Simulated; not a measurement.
# ZnS (F-43m): phonons and vibrational spectra

Aim: the vibrations of ZnS (F-43m), their spectra, and whether the structure is stable.

Program: an electronic-structure code. Level of theory: DFT PBE, scalar-relativistic, plane waves, PAW. Results are calculated unless marked as measured.

**What experiment says.**

For ZnS, sphalerite (zinc blende) (untreated commercial multispectral-grade CVD/HIP polycrystalline window), “On the Surface Hardening of Zinc Sulfide Windows by Gallium Sulfide” (2024, pmc:11595366) gives, by powder X-ray diffraction: lattice constant a (cubic a, untreated; bracketed figure appears to be the next digit …) 5.411 Å [commercial polycrystalline ceramic window; bracketed digit ambiguous (next digit or …].

“Electronic, vibrational, and thermodynamic properties of ZnS (zincblende and rocksalt structure)” (2009, arxiv:0911.5022) quotes from earlier work for ZnS, zincblende (literature value, sample not described, 19 K): band gap (direct gap E0 at Gamma) 3.85 eV [literature value at 19 K; includes electron-phonon renormalization, which the paper puts …].

The database entry behind the starting cell differs from later determinations by our own check (about 0.1 % short), so it need not match the best structure at ambient conditions.

### 1. Set-up

The structure is cubic, space group F-43m (No. 216). Conventional cell: a = 5.404 Å, b = 5.404 Å, c = 5.404 Å, α = 90.00°, β = 90.00°, γ = 90.00°. Nearest to Zn lie 4 S at 2.34 Å. Nearest to S lie 4 Zn at 2.34 Å. Farther neighbours and most contacts between anions are not listed.

### 2. Relaxation

The cell and atoms are relaxed, since residual forces and stress would shift the frequencies.

Input file input.yaml:

```yaml
crystal:
  lattice:
    - [0.0, 2.702, 2.702]
    - [2.702, 0.0, 2.702]
    - [2.702, 2.702, 0.0]
  atoms:
    - { symbol: Zn, position: [0.25, 0.25, 0.25] }
    - { symbol: S, position: [0.0, 0.0, 0.0] }
kpoints:
  mp_grid: { grid: [8, 8, 8] }
hamiltonian:
  xc: pbe
scf:
  occupations: { method: gaussian, width: 0.02 }
output:
  forces: true
  stress: true
  eigenvalues: true
  write_density: true
  write_potential: true
  elf: true
  volumetric_format: npy
relax:
  adjacent_minimum: "off"
  f_tol: 0.005
  max_steps: 80
  cell: { stress_tol: 0.05 }
```

Started as:

```
$ dft run input.yaml --threads 4 --pin off --max-ram 7168MiB --backend cpu --events-out ev --progress --plain --runs-dir out
```

Numbers of over 12 decimals in the logs are rounded to 6 here.

Output:

```text
Engine: dft, aarch64-unknown-linux-gnu
Pseudopotentials: kind: paw
Pseudopotential: Zn, paw, valence charge 12, recommended cutoff 420 eV (normal), Zn.paw
Pseudopotential: S, paw, valence charge 6, recommended cutoff 420 eV (normal), S.paw
Functional definition: PBE
  parameter kappa = 0.804
  parameter beta = 0.066725
  exchange = pbe_x(kappa = kappa, mu = beta*pi^2/3)
  correlation = pbe_c(beta = beta)
Crystal: 2 atoms, lattice volume = 39.454 Å³
Basis set: ecut = 420 eV, 749 PW (Γ), exchange–correlation on 54×54×54 points (8 copies of the dense FFT grid, shifted against one another)
Bands: 13, of which v1, the nominal top of the filled ones, is band 9 counted from 1 (8 counted from 0)
Symmetry: 24 space group operations
Space group: F-43m (ITA 216), of the structure as read, at distance tolerance 3.4e-5 Å
k-points: 29 of 512 (time reversal used)
Non-local potential: Zn, projectors of the file, l = 0: 2, l = 1: 2, l = 2: 3, l = 3: 1
Non-local potential: S, projectors of the file, l = 0: 2, l = 1: 2, l = 2: 2
PAW form: soft (Blöchl's): semilocal exchange-correlation on the pseudo side does not see the compensation charge
PAW one-centre angular grid: Zn, 590 points (default); XC on 64 Gauss nodes
PAW one-centre angular grid: S, 110 points (default); XC on 64 Gauss nodes
Initial density: superposition of atomic densities (neutral atoms: chi_scale 0, normalization atom), corrected by the library's trained network
Initial wavefunctions: pseudopotential atomic-orbital guess
Functional: x = pbe(κ = 0.804, μ = 0.219515), c = pbe(β = 0.066725)
SCF iter   1: F=—  HF=-4222.729593 eV  |F-HF|=—  |Δ(HF+E_count)|=         —  Δρ=5.92e-4  dr2=1.79e-4  ethr=1.77e-3  ⟨swp⟩=5.8  Hψ=2306  notcnv=0
preconditioner: auto → none  [insulator: Δε(μ)=2.102 eV  Ē_g=12.204 eV  σ=0.020 eV  W_gap=1.00  n_scr=14 (ndim 8)  ℏωp=25.1 eV  f_vac=0.026  D(μ)=0.00/eV (n_scr^D=0)  ε∞_Penn≈5.2]
SCF iter   2: F=—  HF=-4222.729851 eV  |F-HF|=—  |Δ(HF+E_count)|=   2.57e-4  Δρ=5.25e-4  dr2=5.01e-5  ethr=9.94e-7  ⟨swp⟩=2.6  Hψ=972  notcnv=0
SCF iter   3: F=—  HF=-4222.729867 eV  |F-HF|=—  |Δ(HF+E_count)|=   1.60e-5  Δρ=1.66e-4  dr2=7.65e-6  ethr=2.78e-7  ⟨swp⟩=2.0  Hψ=609  notcnv=0
SCF iter   4: F=—  HF=-4222.729873 eV  |F-HF|=—  |Δ(HF+E_count)|=   6.76e-6  Δρ=7.02e-5  dr2=9.82e-7  ethr=4.25e-8  ⟨swp⟩=2.0  Hψ=609  notcnv=0
SCF iter   5: F=—  HF=-4222.729877 eV  |F-HF|=—  |Δ(HF+E_count)|=   3.18e-6  Δρ=3.45e-5  dr2=3.19e-7  ethr=5.46e-9  ⟨swp⟩=2.0  Hψ=638  notcnv=0
SCF iter   6: F=-4222.729877 eV  HF=-4222.729877 eV  |F-HF|=8.09e-9  |Δ(HF+E_count)|=   5.21e-7  Δρ=3.57e-6  dr2=2.15e-9  ethr=5.56e-10  ⟨swp⟩=6.0  Hψ=2296  notcnv=0
SCF 1 converged in 6 iterations: F = -4222.729877 eV  dr2 = 2.15e-9
  greatest PAW one-centre occupation: 0.983 electrons in one spin orbital (limit 2), on the Zn atom at site 0 (counted from 0), in its partial waves of l = 2
relax step   1: F+E_penalty+E_count = -4222.72987708 eV  Δ(F+E_penalty+E_count) = +0.000e0 eV  max|allowed force component| = 1.943e-16 eV/Å  Δτ_max = 0.0000 Å  P = +1.599 GPa  Ω = 39.454 Å³  (6 SCF iters, dr2 threshold 1.00e-7 eV, accepted)
Crystal: 2 atoms, lattice volume = 39.944 Å³
Initial density: handed on by an earlier stage of this run
Initial wavefunctions: those handed on with the density
iter 1 solved again at ethr=8.48e-7 eV; its pass at ethr=3.10e-3 eV (dr2=1.53e-4 eV) is discarded
SCF iter   1: F=—  HF=-4222.733169 eV  |F-HF|=—  |Δ(HF+E_count)|=         —  Δρ=5.49e-4  dr2=1.13e-4  ethr=8.48e-7  ⟨swp⟩=2.0  Hψ=2692  notcnv=0
preconditioner: auto → none  [insulator: Δε(μ)=2.055 eV  Ē_g=12.143 eV  σ=0.020 eV  W_gap=1.00  n_scr=14 (ndim 8)  ℏωp=24.9 eV  f_vac=0.027  D(μ)=0.00/eV (n_scr^D=0)  ε∞_Penn≈5.2]
SCF iter   2: F=—  HF=-4222.733144 eV  |F-HF|=—  |Δ(HF+E_count)|=   2.54e-5  Δρ=1.94e-4  dr2=1.57e-5  ethr=6.29e-7  ⟨swp⟩=3.0  Hψ=638  notcnv=0
SCF iter   3: F=—  HF=-4222.733146 eV  |F-HF|=—  |Δ(HF+E_count)|=   1.68e-6  Δρ=1.82e-4  dr2=7.21e-6  ethr=8.70e-8  ⟨swp⟩=2.0  Hψ=609  notcnv=0
SCF iter   4: F=—  HF=-4222.733144 eV  |F-HF|=—  |Δ(HF+E_count)|=   1.08e-6  Δρ=2.36e-5  dr2=1.75e-7  ethr=1.11e-9  ⟨swp⟩=6.9  Hψ=2550  notcnv=0
SCF iter   5: F=-4222.733144 eV  HF=-4222.733144 eV  |F-HF|=1.29e-8  |Δ(HF+E_count)|=   4.97e-8  Δρ=8.41e-6  dr2=1.68e-8  ethr=9.73e-10  ⟨swp⟩=9.1  Hψ=2816  notcnv=0
SCF 2 converged in 5 iterations: F = -4222.733144 eV  dr2 = 1.68e-8
relax step   2: F+E_penalty+E_count = -4222.73314442 eV  Δ(F+E_penalty+E_count) = -3.267e-3 eV  max|allowed force component| = 6.014e-17 eV/Å  Δτ_max = 0.0000 Å  P = +0.679 GPa  Ω = 39.944 Å³  energy of the carried Pulay correction = -2.050e-4 eV  (5 SCF iters, dr2 threshold 2.00e-7 eV, accepted)
Crystal: 2 atoms, lattice volume = 40.314 Å³
iter 1 solved again at ethr=4.80e-7 eV; its pass at ethr=3.10e-3 eV (dr2=8.63e-5 eV) is discarded
SCF iter   1: F=—  HF=-4222.733818 eV  |F-HF|=—  |Δ(HF+E_count)|=         —  Δρ=3.96e-4  dr2=6.01e-5  ethr=4.80e-7  ⟨swp⟩=2.0  Hψ=2680  notcnv=0
preconditioner: auto → none  [insulator: Δε(μ)=2.016 eV  Ē_g=12.099 eV  σ=0.020 eV  W_gap=1.00  n_scr=14 (ndim 8)  ℏωp=24.8 eV  f_vac=0.028  D(μ)=0.00/eV (n_scr^D=0)  ε∞_Penn≈5.2]
SCF iter   2: F=—  HF=-4222.733798 eV  |F-HF|=—  |Δ(HF+E_count)|=   2.01e-5  Δρ=1.45e-4  dr2=8.47e-6  ethr=3.34e-7  ⟨swp⟩=2.8  Hψ=602  notcnv=0
SCF iter   3: F=—  HF=-4222.733799 eV  |F-HF|=—  |Δ(HF+E_count)|=   1.40e-6  Δρ=1.33e-4  dr2=4.03e-6  ethr=4.70e-8  ⟨swp⟩=2.0  Hψ=609  notcnv=0
SCF iter   4: F=—  HF=-4222.733798 eV  |F-HF|=—  |Δ(HF+E_count)|=   6.81e-7  Δρ=1.75e-5  dr2=9.15e-8  ethr=1.11e-9  ⟨swp⟩=6.7  Hψ=2489  notcnv=0
SCF iter   5: F=-4222.733798 eV  HF=-4222.733798 eV  |F-HF|=7.55e-9  |Δ(HF+E_count)|=   2.53e-8  Δρ=6.36e-6  dr2=9.79e-9  ethr=5.08e-10  ⟨swp⟩=8.8  Hψ=2694  notcnv=0
SCF 3 converged in 5 iterations: F = -4222.733798 eV  dr2 = 9.79e-9
relax step   3: F+E_penalty+E_count = -4222.73379833 eV  Δ(F+E_penalty+E_count) = -6.539e-4 eV  max|allowed force component| = 9.021e-17 eV/Å  Δτ_max = 0.0000 Å  P = +0.025 GPa  Ω = 40.314 Å³  energy of the carried Pulay correction = -3.580e-4 eV  (5 SCF iters, dr2 threshold 2.00e-7 eV, accepted)
Initial wavefunctions: pseudopotential atomic-orbital guess (no wavefunctions were taken with the density)
iter 1 solved again at ethr=1.93e-7 eV; its pass at ethr=3.10e-3 eV (dr2=3.47e-5 eV) is discarded
SCF iter   1: F=—  HF=-4222.733847 eV  |F-HF|=—  |Δ(HF+E_count)|=         —  Δρ=1.71e-4  dr2=4.21e-7  ethr=1.93e-7  ⟨swp⟩=3.0  Hψ=3258  notcnv=0
preconditioner: auto → none  [insulator: Δε(μ)=2.017 eV  Ē_g=12.099 eV  σ=0.020 eV  W_gap=1.00  n_scr=14 (ndim 8)  ℏωp=24.8 eV  f_vac=0.027  D(μ)=0.00/eV (n_scr^D=0)  ε∞_Penn≈5.2]
SCF iter   2: F=—  HF=-4222.734093 eV  |F-HF|=—  |Δ(HF+E_count)|=   2.46e-4  Δρ=9.60e-5  dr2=4.92e-7  ethr=2.34e-9  ⟨swp⟩=2.0  Hψ=634  notcnv=0
SCF iter   3: F=—  HF=-4222.734168 eV  |F-HF|=—  |Δ(HF+E_count)|=   7.52e-5  Δρ=3.34e-5  dr2=1.17e-7  ethr=2.34e-9  ⟨swp⟩=2.0  Hψ=609  notcnv=0
SCF iter   4: F=—  HF=-4222.734177 eV  |F-HF|=—  |Δ(HF+E_count)|=   9.13e-6  Δρ=5.67e-6  dr2=1.35e-9  ethr=6.48e-10  ⟨swp⟩=2.0  Hψ=609  notcnv=0
SCF iter   5: F=—  HF=-4222.734177 eV  |F-HF|=—  |Δ(HF+E_count)|=   3.12e-7  Δρ=5.93e-7  dr2=3.49e-11  ethr=7.52e-12  ⟨swp⟩=2.3  Hψ=640  notcnv=0
SCF iter   6: F=-4222.734177 eV  HF=-4222.734177 eV  |F-HF|=5.46e-12  |Δ(HF+E_count)|=   3.27e-9  Δρ=6.50e-8  dr2=1.58e-12  ethr=1.00e-12  ⟨swp⟩=5.3  Hψ=1548  notcnv=0
SCF 4 converged in 6 iterations: F = -4222.734177 eV  dr2 = 1.58e-12
relax step   4: F+E_penalty+E_count = -4222.73417737 eV  Δ(F+E_penalty+E_count) = -3.790e-4 eV  max|allowed force component| = 9.714e-17 eV/Å  Δτ_max = 0.0000 Å  P = +0.023 GPa  Ω = 40.314 Å³  stress off target by 2.34e-2 GPa  SCF on the basis re-selected at this cell (its energy is not comparable with the rows above)  (6 SCF iters)
basis re-selected at this cell: Δ(F+E_penalty+E_count) = -3.790e-4 eV, ΔP = -0.001 GPa vs the last step (what re-selecting the basis moved, of the pressure what is left beyond the Pulay correction that the steps carried, after the strain that the cell walked since its last selection, with what the two solves' SCF thresholds leave and, on support functions, any second-order correction that the steps lacked; it is no m [...]
SCF converged after 6 iterations
Free energy (F): -4222.734177 eV
Harris-Foulkes:  -4222.734177 eV  (|F-HF|=5.46e-12)
Internal energy: -4222.734177 eV  (E = F + TS)
E sigma→0 (E₀):  -4222.734177 eV
Fermi energy:    6.517983 eV
--- Per-component energies (eV) ---
  E_band       = 1.398284
  E_kinetic    = 237.805885
  E_local      = -2054.972324  (includes V_loc(G=0)·N_el)
  E_nonlocal   = 642.906750
  E_hartree    = 858.791602
  E_xc         = -234.115024
  E_vxc        = -139.169922  (∫ρ·V_xc dr)
  E_paw        = -2428.751647  (= ΣΔE_a)
  E_vpaw       = -402.754983  (= ΣTr[D̂ρ^β])
  E_aug_tail   = -0.000348  (compensation charges beyond the density's cutoff)
  E_ewald      = -1244.399071
  E_smearing   = -0.000000  (= −TS)
  E_closure    = -0.000000  (closes the sum)
  Σ components = -4222.734177   (vs F -4222.734177, Δ=0.00e0)
--- Forces (eV/Å), atoms counted from 1 ---
  atom   1  Zn    -0.00000000     0.00000000     0.00000000
  atom   2  S      0.00000000    -0.00000000    -0.00000000
  max |Σ_I F_I| component: 4.63e-17 eV/Å
--- Stress (GPa, compression-positive) ---
        0.023414      -0.000000      -0.000000
       -0.000000       0.023414       0.000000
       -0.000000       0.000000       0.023414
  P = ⅓ Tr σ = 0.0234 GPa (0.234 kbar)
--- Band table (eV; the first three rows and the last of 29) ---
  k-point 0: bands = [... 5 lower, -0.2683, 5.5098, 5.5098, 5.5098, 7.5260, 11.8941, 11.8941, 11.8941]
  k-point 1: bands = [... 5 lower, -0.2698, 4.4092, 5.3680, 5.3680, 8.3490, 11.7884, 12.1393, 12.1393]
  k-point 2: bands = [... 5 lower, -0.2668, 2.7282, 5.0583, 5.0583, 8.9154, 12.3772, 12.5011, 12.5011]
  k-point 28: bands = [... 5 lower, 0.1103, 1.0239, 2.8648, 2.8794, 11.2051, 11.4366, 13.3152, 13.7131]
--- Relaxed structure (3 steps of the walk, 3 accepted, 1 SCFs on fresh bases) ---
  F+E_penalty+E_count = -4222.73417737 eV   max|allowed force component| = 9.714e-17 eV/Å   (the final SCF, on the basis selected at the relaxed cell)
  cell:  # Å, volume = 40.3139 Å³
    - [0, 2.721499, 2.721499]
    - [2.721499, 0, 2.721499]
    - [2.721499, 2.721499, 0]
  atoms:
    - { symbol: Zn, position: [0.25, 0.25, 0.25] }
    - { symbol: S, position: [0, 0, 0] }
```

It took 2.1 s on 4 threads of Arm Neoverse V2, shared host; peak memory 0.33 GiB.

The steps of the relaxation:

```tsv
step	energy less that of the first step (eV)	largest force component (eV/Å)	pressure (GPa)	volume (Å³)
1	0.0000	0.0000	1.60	39.45
2	-0.0033	0.0000	0.68	39.94
3	-0.0039	0.0000	0.02	40.31
4*	-0.0043	0.0000	0.02	40.31
```

Relaxation steps marked * repeat the geometry before them on a plane-wave basis chosen anew for their cell, so energy and pressure can jump there.

The run keeps the 24 symmetry operations that it works with, so distortions that break them were not tested.

```tsv
conventional cell, symmetrised	before	after	change
a (Å)	5.404	5.443	+0.7 %
b (Å)	5.404	5.443	+0.7 %
c (Å)	5.404	5.443	+0.7 %
volume (Å³/atom)	19.73	20.16	+2.2 %
```

The relaxed structure:

```xyz
2
Lattice="0.0000 2.7215 2.7215 2.7215 0.0000 2.7215 2.7215 2.7215 0.0000" Properties=species:S:1:pos:R:3 pbc="T T T"
Zn    1.3607    1.3607    1.3607
S     0.0000    0.0000    0.0000
```

Numbers from this step:

* pressure: 0.02341 GPa
* gap on the k-mesh: 2.016 eV
* volume per atom: 20.16 Å³
* direct gap on mesh: 2.016 eV

Valence density in the ac plane of a cell with a along [110], b along [-110] and c along [001] of the cube at fractional y = 0.000, with atoms of Zn and S within 0.2 Å of it. It is the smooth field of the valence electrons, not physical close to the nuclei.

Ten steps, logarithmic in the rise over the least value, from '_' (0 e/Å³) to '@' (33 e/Å³), each cell a mean:
```
::--::..........::--::::--::........::--::
--::::..::--::..::::--::::..::----::..::::
......::**%%**::............==%%##==......
____..--##@@##--..________..++@@@@++..____
______::==**==::__________..--****--..____
________..::..______________..::::..______
__________________________________________
__________________________________________
__________________________________________
__________________________________________
..__________________..____________________
::....__________....::::..____________..::
--::::__________::::----::..________..::--
..::::..______..::::..::::..________::::::
```
Columns run along a (7.7 Å), rows up along c (5.4 Å), edges of the conventional cell, whose origin can differ from the input's. Atoms in or near the plane, at fractional coordinates: Zn at (0.75, 0.75), Zn at (0.25, 0.75), S at (0.50, 0.00), S at (0.00, 0.00).

Electrostatic potential energy in the ac plane of a cell with a along [110], b along [-110] and c along [001] of the cube at fractional y = 0.000, with atoms of Zn and S within 0.2 Å of it. With pseudopotentials it is smooth inside the atoms' cores, unlike the true potential.

Values in eV, 8 rows by 16 columns, each cell a mean:
```
-27 -14   2  -3  -5   2  -5 -26 -27 -14   2  -3  -5   2  -5 -26
  3   5  -9 -29 -32 -18   3   4   3   5  -9 -29 -32 -18   3   4
 10   7  -6 -25 -28 -14   5   9  10   7  -6 -25 -28 -14   5   9
 10   9   7   3   2   6   9  10  10   9   7   3   2   6   9  10
 10  10  10  10  10  10  10  10  10  10  10  10  10  10  10  10
  9  10  10  11  11  11  10  10   9  10  10  11  11  11  10  10
 -4   4   9  10  11  10   7  -2  -4   4   9  10  11  10   7  -2
-27 -19   5   9   9   8  -8 -29 -27 -19   5   9   9   8  -8 -29
```
Columns run along a (7.7 Å; values clipped at the 3rd and 97th percentile), rows up along c (5.4 Å), edges of the conventional cell, whose origin can differ from the input's. Atoms in or near the plane, at fractional coordinates: Zn at (0.75, 0.75), Zn at (0.25, 0.75), S at (0.50, 0.00), S at (0.00, 0.00).

ELF in the ac plane of a cell with a along [110], b along [-110] and c along [001] of the cube at fractional y = 0.000, with atoms of Zn and S within 0.2 Å of it. It is the smooth field of the valence electrons, not physical close to the nuclei.

Values, 8 rows by 16 columns, each cell a mean:
```
0.54 0.84 0.55 0.19 0.16 0.38 0.81 0.67 0.54 0.84 0.55 0.19 0.16 0.38 0.81 0.67
0.71 0.52 0.20 0.04 0.02 0.13 0.39 0.68 0.71 0.52 0.20 0.04 0.02 0.13 0.39 0.68
0.17 0.16 0.17 0.08 0.05 0.15 0.16 0.17 0.17 0.16 0.17 0.08 0.05 0.15 0.16 0.17
0.02 0.06 0.12 0.15 0.15 0.14 0.08 0.02 0.02 0.06 0.12 0.15 0.15 0.14 0.08 0.02
0.02 0.02 0.04 0.06 0.06 0.05 0.02 0.02 0.02 0.02 0.04 0.06 0.06 0.05 0.02 0.02
0.28 0.16 0.05 0.02 0.01 0.03 0.11 0.25 0.28 0.16 0.05 0.02 0.01 0.03 0.11 0.25
0.77 0.66 0.34 0.07 0.03 0.22 0.57 0.75 0.77 0.66 0.34 0.07 0.03 0.22 0.57 0.75
0.35 0.75 0.66 0.22 0.13 0.51 0.79 0.49 0.35 0.75 0.66 0.22 0.13 0.51 0.79 0.49
```
Columns run along a (7.7 Å), rows up along c (5.4 Å), edges of the conventional cell, whose origin can differ from the input's. Atoms in or near the plane, at fractional coordinates: Zn at (0.75, 0.75), Zn at (0.25, 0.75), S at (0.50, 0.00), S at (0.00, 0.00).

In this step the volume went from 19.73 to 20.16 Å³/atom.

(Part 1 of 2 ends here.)

[Logs are printed without paths, hosts, clocks, repeated set-up lines and the standing remarks that a program may print on its own settings, such as how far it seeks lower states.]

[Hosts, paths, dates, database ids (printed as entryN), source tags and the programs' standing remarks are cut or masked in the printed files.]
